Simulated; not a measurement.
**What do other settings change for liquid Na2CO3 at 1140 K (114 atoms)?**

Density of this cell: 1.97 g/cm³. The cell holds 114 atoms: 19 C, 57 O and 38 Na. Cell: a = 11.929 Å, b = 11.929 Å, c = 11.929 Å, α = 90.0°, β = 90.0°, γ = 90.0°. 38 Na+, 19 CO3 2- placed at random, at 1.97 g/cm³; overlaps pushed apart, then 10 ps at 1540 K with harmonic planar carbonate ions with charges +1 on C and -1 on O; Joung-Cheatham ions (J. Phys. Chem. B 112, 9020 (2008)); charges of ions scaled by 0.8. Snapshot after 20 ps at 1140 K and fixed volume. The starting density is a measured one.

Geometry: as in the input.

Reference run: Kohn-Sham DFT, PBE, PAW (set soft_2), plane waves, cutoff 420 eV, Γ point, fixed occupations.

| Property | Result |
| --- | --- |
| r.m.s. force component | 2.384 eV/Å |
| pressure | 5.547 GPa |
| gap (highest filled to lowest empty level) | 1.067 eV |
| SCF cycles | 10 |
| time | 13 s on 8 threads of Intel Xeon Platinum 8488C (Sapphire Rapids), shared host |

Variants, in no order:
A. dispersion D3(BJ)
B. functional BLYP
C. k-mesh 2×2×2
D. cutoff 300 eV
E. functional HSE06

Q: Order the variants from the smallest to the largest r.m.s. change of the forces.

C, A, B, D, E.

```
             variant  Δ force, r.m.s. (meV/Å)  share of r.m.s. force (%)
     C. k-mesh 2×2×2                     1.42                     0.0595
A. dispersion D3(BJ)                     4.14                      0.174
  B. functional BLYP                     73.6                       3.09
    D. cutoff 300 eV                      115                       4.83
 E. functional HSE06                      428                       18.0
```

[Logs are printed without paths, hosts, clocks, repeated set-up lines and the standing remarks that a program may print on its own settings, such as how far it seeks lower states.]

[Hosts, paths, dates, database ids (printed as entryN), source tags and the programs' standing remarks are cut or masked in the printed files.]
